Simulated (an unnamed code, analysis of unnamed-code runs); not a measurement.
# NaS (P6_3/mmc), nudged elastic band: V_Na hop (4.5 Å) (q = 0)

How high is the barrier when Na changes place in NaS (P6_3/mmc)? The case: V_Na hop (4.5 Å), charge 0, in a cell of 32 host atoms with 1 Na taken out.

Main program and level: unnamed code; plane-wave PAW DFT, PBEsol; nudged elastic band between two relaxed defect structures.

This is a report of a sequence of runs, with most program output left out.

**1. The starting structure**

The cell holds 31 atoms: 15 Na and 16 S. Its edges and angles: a = 8.918 Å, b = 8.918 Å, c = 10.065 Å, α = 90.0°, β = 90.0°, γ = 120.0°. It derives from NaS (space group P6_3/mmc). Nearest the centre at fractional (0.750, 0.500, 0.500): S30 at 1.93 Å, S21 at 1.93 Å, Na10 at 2.23 Å, Na27 at 2.83 Å, Na19 at 2.83 Å, S13 at 3.70 Å, S7 at 3.70 Å, S23 at 3.70 Å.

The cell's shortest repeat is 8.9 Å.

**2. Relaxation of the start point, charge 0**

A barrier is counted from a minimum, so both ends are relaxed first. Small random displacements break the symmetry of the ideal sites, so that the defect can distort if it gains by it. The cell holds an odd number of electrons, so the run is spin-polarised with the moment held at 1 μB.

Contents of q0_M1.start/input.yaml:

```yaml
crystal:
  lattice:
    - [8.91764405, 0.0, 0.0]
    - [-4.45882202, 7.72290629, 0.0]
    - [0.0, 0.0, 10.06536412]
  atoms:
    - { symbol: Na, position: [0.0, 0.0, 0.0] }
    - { symbol: Na, position: [0.0, 0.0, 0.5] }
    - { symbol: Na, position: [0.16666667, 0.33333333, 0.25] }
    - { symbol: Na, position: [0.33333333, 0.16666667, 0.75] }
    - { symbol: S, position: [0.16666667, 0.33333333, 0.6425377] }
    - { symbol: S, position: [0.33333333, 0.16666667, 0.1425377] }
    - { symbol: S, position: [0.33333333, 0.16666667, 0.3574623] }
    - { symbol: S, position: [0.16666667, 0.33333333, 0.8574623] }
[... 19 atom lines left out ...]
    - { symbol: S, position: [0.66666667, 0.83333333, 0.6425377] }
    - { symbol: S, position: [0.83333333, 0.66666667, 0.1425377] }
    - { symbol: S, position: [0.83333333, 0.66666667, 0.3574623] }
    - { symbol: S, position: [0.66666667, 0.83333333, 0.8574623] }
basis:
  ecutwfc: 420
  xc_grid: 2
hamiltonian:
  xc: pbesol
kpoints:
  mp_grid: { grid: [1, 1, 1], shift: [0.25, 0.25, 0.25] }
magnetization:
  spin_polarized: true
  initial_magnetization: 1
  spin_locking: { lock_magnetization: hard }
scf:
  occupations: { method: fixed }
  max_iter: 60
output:
  forces: true
relax:
  f_tol: 0.015
  max_steps: 70
  random_displacement: { amplitude: 0.03, seed: 4244 }
```

Launch:

```
$ dft run input.yaml --threads 4 --pin off --max-ram 7536MiB --backend cpu --events-out ev --progress --plain --runs-dir out
```

Wall time 35 s (4 threads of Arm Neoverse V2, shared host); peak memory 1.2 GiB.

The steps of the relaxation:

| step | energy less that of the first step (eV) | largest force component (eV/Å) |
| --- | --- | --- |
| 1 | 0.0000 | 0.5832 |
| 2 | -0.1630 | 0.2866 |
| 3 | -0.1872 | 0.0413 |
| 4 | -0.1820 | 0.0621 |
| 5 | -0.1935 | 0.0120 |

Relaxation step 4 was tried and not accepted.

The atoms that moved most (Å, from the sites as typed, ahead of the random displacement, the mean shift of all atoms taken out):

| atom | dx | dy | dz | length |
| --- | --- | --- | --- | --- |
| Na19 | -0.092 | 0.057 | 0.124 | 0.164 |
| Na12 | 0.089 | -0.057 | -0.120 | 0.160 |
| Na3 | 0.018 | 0.054 | 0.124 | 0.137 |
| Na27 | -0.020 | -0.053 | -0.124 | 0.137 |
| Na4 | 0.037 | 0.043 | -0.123 | 0.135 |
| Na26 | -0.035 | -0.043 | 0.119 | 0.131 |
| S21 | 0.105 | -0.064 | 0.037 | 0.128 |
| S15 | -0.101 | 0.065 | -0.038 | 0.126 |

Final coordinates:

```xyz
31
Lattice="8.9176 0.0000 0.0000 -4.4588 7.7229 0.0000 0.0000 0.0000 10.0654" Properties=species:S:1:pos:R:3 pbc="T T T"
Na    0.0007   -0.0032    0.0008
Na   -0.0018   -0.0041    5.0364
Na    0.0183    2.6256    2.6416
Na    2.2663    1.3272    7.4270
S    -0.0301    2.5153    6.5093
S     2.1947    1.2897    1.4136
S     2.2058    1.2465    3.5615
S     0.0202    2.5525    8.6568
Na   -2.2298    3.8601    0.0009
Na   -2.2267    3.8584    5.0313
Na   -2.2750    6.4650    2.4765
Na    0.0886    5.0893    7.4299
S    -2.2023    6.4115    6.4173
S    -0.0487    5.1668    1.4172
S    -0.1012    5.2104    3.5611
S    -2.1936    6.4214    8.5659
Na    4.4587   -0.0029    0.0006
Na    4.4590   -0.0040    5.0324
Na    4.3671    2.6290    2.6410
Na    6.7347    1.2508    7.5926
S     4.5636    2.5072    6.5053
S     6.6504    1.2981    1.4999
S     6.6597    1.3063    3.6483
S     4.5088    2.5513    8.6485
Na    2.2295    3.8586    0.0019
Na    2.1947    6.3904    2.6359
Na    4.4392    5.0931    7.4255
S     2.2507    6.4696    6.5073
S     4.4381    5.1650    1.4106
S     4.4891    5.2027    3.5585
S     2.2616    6.4272    8.6553
```

Neighbours of Na10 at the end:

| atom | distance (Å) |
| --- | --- |
| S23 | 2.903 |
| S13 | 2.905 |
| S15 | 2.917 |
| S21 | 2.920 |
| S5 | 2.969 |
| S30 | 2.971 |
| Na3 | 3.503 |
| Na27 | 3.511 |
| Na19 | 3.553 |
| Na12 | 3.554 |

Read from the output:

* free energy: -36321.1524 eV
* total moment: 1 μB
* integral of the absolute spin density: 1.061 μB
* spin contamination: 5.64e-4
* largest move from the ideal geometry of this structure, a common shift of the far atoms taken out: 0.1645 Å

The relaxation gained 0.194 eV and ended with a largest force component of 0.012 eV/Å.

**3. Relaxation of the end point, charge 0**

The end point is relaxed in the same cell and settings, so that the two energies compare.

Contents of q0_M1.end/input.yaml:

```yaml
crystal:
  lattice:
    - [8.91764405, 0.0, 0.0]
    - [-4.45882202, 7.72290629, 0.0]
    - [0.0, 0.0, 10.06536412]
  atoms:
    - { symbol: Na, position: [0.0, 0.0, 0.0] }
    - { symbol: Na, position: [0.0, 0.0, 0.5] }
[... 4 atom lines left out ...]
    - { symbol: S, position: [0.33333333, 0.16666667, 0.3574623] }
[... 2 atom lines left out ...]
    - { symbol: Na, position: [-0.5, 0.5, 0.5] }
[... 2 atom lines left out ...]
    - { symbol: S, position: [0.16666667, 0.83333333, 0.6425377] }
[... 5 atom lines left out ...]
    - { symbol: Na, position: [0.66666667, 0.33333333, 0.25] }
[... 1 atom line left out ...]
    - { symbol: S, position: [0.66666667, 0.33333333, 0.6425377] }
[... 1 atom line left out ...]
    - { symbol: S, position: [0.83333333, 0.16666667, 0.3574623] }
    - { symbol: S, position: [0.66666667, 0.33333333, 0.8574623] }
[... 2 atom lines left out ...]
    - { symbol: Na, position: [0.83333333, 0.66666667, 0.75] }
    - { symbol: S, position: [0.66666667, 0.83333333, 0.6425377] }
    - { symbol: S, position: [0.83333333, 0.66666667, 0.1425377] }
    - { symbol: S, position: [0.83333333, 0.66666667, 0.3574623] }
    - { symbol: S, position: [0.66666667, 0.83333333, 0.8574623] }
basis:
  ecutwfc: 420
  xc_grid: 2
hamiltonian:
  xc: pbesol
kpoints:
  mp_grid: { grid: [1, 1, 1], shift: [0.25, 0.25, 0.25] }
magnetization:
  spin_polarized: true
  initial_magnetization: 1
  spin_locking: { lock_magnetization: hard }
scf:
  occupations: { method: fixed }
  max_iter: 60
output:
  forces: true
relax:
  f_tol: 0.015
  max_steps: 70
  random_displacement: { amplitude: 0.03, seed: 4244 }
```

Run time: 30 s. Hardware: 4 threads; peak memory 1.2 GiB.

Relaxation path:

| step | energy less that of the first step (eV) | largest force component (eV/Å) |
| --- | --- | --- |
| 1 | 0.0000 | 0.4000 |
| 2 | -0.1380 | 0.2567 |
| 3 | -0.1633 | 0.1195 |
| 4 | -0.1683 | 0.0112 |
| 5 | -0.1683 | 0.0112 |

The atoms that moved most (Å, from the sites as typed, ahead of the random displacement, the mean shift of all atoms taken out):

| atom | dx | dy | dz | length |
| --- | --- | --- | --- | --- |
| Na27 | 0.085 | -0.055 | -0.126 | 0.162 |
| Na3 | -0.086 | 0.054 | 0.123 | 0.160 |
| Na19 | 0.027 | 0.049 | 0.125 | 0.137 |
| Na20 | 0.030 | 0.048 | -0.120 | 0.133 |
| Na12 | -0.027 | -0.047 | -0.120 | 0.132 |
| Na11 | -0.028 | -0.046 | 0.119 | 0.131 |
| S30 | -0.093 | 0.059 | -0.033 | 0.115 |
| S5 | 0.094 | -0.056 | 0.033 | 0.114 |

Neighbours of Na10 at the end:

| atom | distance (Å) |
| --- | --- |
| S28 | 2.905 |
| S7 | 2.906 |
| S5 | 2.919 |
| S30 | 2.920 |
| S15 | 2.961 |
| S21 | 2.964 |
| Na19 | 3.513 |
| Na12 | 3.517 |
| Na3 | 3.550 |
| Na27 | 3.550 |

Read from the output:

```yaml
free_energy: -36321.1526 eV
total_moment: 1 μB
integral_of_the_absolute_spin_density: 1.061 μB
spin_contamination: 5.63e-4
largest_move_from_the_ideal_geometry_of_this_structure_a_common_shift_of_the_far_atoms_taken_out: 0.1658 Å
```

The relaxation gained 0.168 eV and ended with a largest force component of 0.011 eV/Å. The end lies within 1 meV of the start.

**4. Nudged elastic band, charge 0**

5 movable images are laid between the ends on a pair-potential path, which keeps atoms from colliding in the first guess. Each image feels the true force across the path and a spring force along it. The highest image is set to climb to the top of the path.

This step: plane-wave PAW DFT, PBEsol; nudged elastic band between two relaxed defect structures.

Contents of q0_M1.neb/input.yaml:

```yaml
crystal:
  lattice:
    - [8.91764405, 0.0, 0.0]
    - [-4.45882202, 7.72290629, 0.0]
    - [0.0, 0.0, 10.06536412]
  atoms:
    - { symbol: Na, position: [-0.00013044, -0.0004135, 8.023e-05] }
    - { symbol: Na, position: [-0.00046948, -0.00053616, 0.50037112] }
    - { symbol: Na, position: [0.17203253, 0.33997112, 0.26244519] }
    - { symbol: Na, position: [0.34006314, 0.17185284, 0.73787577] }
    - { symbol: S, position: [0.1594738, 0.32569544, 0.64670173] }
    - { symbol: S, position: [0.32959976, 0.16699511, 0.14044075] }
    - { symbol: S, position: [0.32805715, 0.16140885, 0.35383986] }
    - { symbol: S, position: [0.16752393, 0.33050942, 0.86005372] }
    - { symbol: Na, position: [-0.00013613, 0.49982585, 9.045e-05] }
    - { symbol: Na, position: [0.00010103, 0.49959984, 0.499859] }
    - { symbol: Na, position: [0.16344846, 0.83712104, 0.24604621] }
    - { symbol: Na, position: [0.33942998, 0.65898463, 0.73816818] }
    - { symbol: S, position: [0.16812984, 0.83018902, 0.6375646] }
    - { symbol: S, position: [0.32905747, 0.66902847, 0.14080423] }
    - { symbol: S, position: [0.32598529, 0.67466789, 0.35379375] }
    - { symbol: S, position: [0.16975794, 0.83147718, 0.8510289] }
    - { symbol: Na, position: [0.4997993, -0.00037837, 6.111e-05] }
    - { symbol: Na, position: [0.49976498, -0.00051872, 0.49997577] }
    - { symbol: Na, position: [0.65992344, 0.34041796, 0.26238529] }
    - { symbol: Na, position: [0.83618971, 0.16195831, 0.75433158] }
    - { symbol: S, position: [0.67406681, 0.32464392, 0.64630989] }
    - { symbol: S, position: [0.82979983, 0.16807985, 0.14901857] }
    - { symbol: S, position: [0.83137598, 0.16914027, 0.36246417] }
    - { symbol: S, position: [0.67078159, 0.33035017, 0.85923625] }
    - { symbol: Na, position: [0.49982783, 0.49963006, 0.00019008] }
    - { symbol: Na, position: [0.65984193, 0.82746364, 0.26187815] }
    - { symbol: Na, position: [0.82754025, 0.65948473, 0.73773001] }
    - { symbol: S, position: [0.67125147, 0.83771736, 0.64650274] }
    - { symbol: S, position: [0.83207144, 0.66878766, 0.140146] }
    - { symbol: S, position: [0.84023395, 0.67366797, 0.35354308] }
    - { symbol: S, position: [0.66971808, 0.83222788, 0.85990772] }
basis:
  ecutwfc: 420
  xc_grid: 2
hamiltonian:
  xc: pbesol
kpoints:
  mp_grid: { grid: [1, 1, 1], shift: [0.25, 0.25, 0.25] }
magnetization:
  spin_polarized: true
  initial_magnetization: 1
  spin_locking: { lock_magnetization: hard }
scf:
  occupations: { method: fixed }
  max_iter: 60
output:
  forces: true
neb:
  images: 5
  f_tol: 0.03
  climbing: true
  initial_path: idpp
  max_iterations: 45
  order_check: true
  final_atoms:
    - { symbol: Na, position: [-0.00110145, -0.00096833, 0.00140397] }
    - { symbol: Na, position: [-0.00107121, -0.00083551, 0.50142675] }
[... 4 atom lines left out ...]
    - { symbol: S, position: [0.33081206, 0.16809466, 0.36419654] }
[... 2 atom lines left out ...]
    - { symbol: Na, position: [0.49879849, 0.49928849, 0.50114271] }
[... 2 atom lines left out ...]
    - { symbol: S, position: [0.16988486, 0.83770872, 0.64764124] }
[... 5 atom lines left out ...]
    - { symbol: Na, position: [0.67177057, 0.33880635, 0.26376899] }
[... 1 atom line left out ...]
    - { symbol: S, position: [0.65801438, 0.32567302, 0.64765716] }
[... 1 atom line left out ...]
    - { symbol: S, position: [0.82768241, 0.16017249, 0.35500215] }
    - { symbol: S, position: [0.66591538, 0.32995925, 0.8611217] }
[... 2 atom lines left out ...]
    - { symbol: Na, position: [0.838198, 0.6586062, 0.73881164] }
    - { symbol: S, position: [0.66698522, 0.830151, 0.63850389] }
    - { symbol: S, position: [0.82828742, 0.66836576, 0.14256147] }
    - { symbol: S, position: [0.82563015, 0.67338159, 0.35554537] }
    - { symbol: S, position: [0.66843548, 0.83087017, 0.85200035] }
```

It took 14 min on 4 threads; peak memory 4.4 GiB.

The path, image by image:

| image | path (Å) | energy (eV) | Na10: x, y, z (Å) |
| --- | --- | --- | --- |
| 0 | 0.000 | 0.0000 | -2.227, 3.858, 5.031 |
| 1 | 0.929 | 0.2551 | -1.639, 3.936, 5.133 |
| 2 | 1.857 | 0.8770 | -0.866, 4.153, 5.267 |
| 3 | 2.786 | 1.1724 | -0.021, 4.376, 5.411 |
| 4 | 3.734 | 0.8787 | 0.848, 4.183, 5.229 |
| 5 | 4.681 | 0.2512 | 1.636, 3.986, 5.055 |
| 6 | 5.628 | -0.0002 | 2.222, 3.856, 5.044 |

This step gave:

* free energy: -36319.9800 eV
* total moment: 1 μB
* integral of the absolute spin density: 1.061 μB
* spin contamination: 6.40e-4
* barrier forward: 1.172 eV
* barrier backward: 1.173 eV
* end less start: -1.73e-4 eV
* hop length: 4.449 Å

Track of the atom that was set to move:

| image | x (Å) | y (Å) | z (Å) | nearest neighbour | distance (Å) |
| --- | --- | --- | --- | --- | --- |
| 0 | -2.227 | 3.858 | 5.031 | S | 2.903 |
| 1 | -1.639 | 3.936 | 5.133 | S | 2.743 |
| 2 | -0.866 | 4.153 | 5.267 | S | 2.567 |
| 3 | -0.021 | 4.376 | 5.411 | S | 2.512 |
| 4 | 0.848 | 4.183 | 5.229 | S | 2.561 |
| 5 | 1.636 | 3.986 | 5.055 | S | 2.756 |
| 6 | 2.222 | 3.856 | 5.044 | S | 2.905 |

The band met its tolerance of 0.03 eV/Å after 11 iterations, with image 3 on top (the start counts as 0). Na10, which moves farthest between the ends, has 6 S at 2.90 to 2.97 Å nearest at the start and 2 S at 2.51 to 2.56 Å and 1 Na at 2.83 Å at the top.

**5. What came out**

| Quantity | Value |
| --- | --- |
| barrier forward | 1.17 eV |
| barrier backward | 1.17 eV |
| end less start | 0.00 eV |
| hop length | 4.45 Å |
| band iterations, as the log counts them | 11 |

**Reading.** The top of the band lies 1.17 eV above the start and 1.17 eV above the end, which are alike in energy and neighbours. With an assumed prefactor of 1e13 per second it gives one hop a second along this one path at about 450 K; whether such hops link up through the crystal wasn't checked. At the top Na10 stands 2.51 Å from its nearest S, 0.39 Å closer than at the start. What this leaves open: one k-point off the zone centre stands for the whole zone; periodic copies of the defect are only 8.9 Å apart; PBEsol makes the gap too small and tends to spread out bound carriers.

[Logs are printed without paths, hosts, clocks, repeated set-up lines and the standing remarks that a program may print on its own settings, such as how far it seeks lower states.]

[Hosts, paths, dates, database ids (printed as entryN), source tags and the programs' standing remarks are cut or masked in the printed files.]
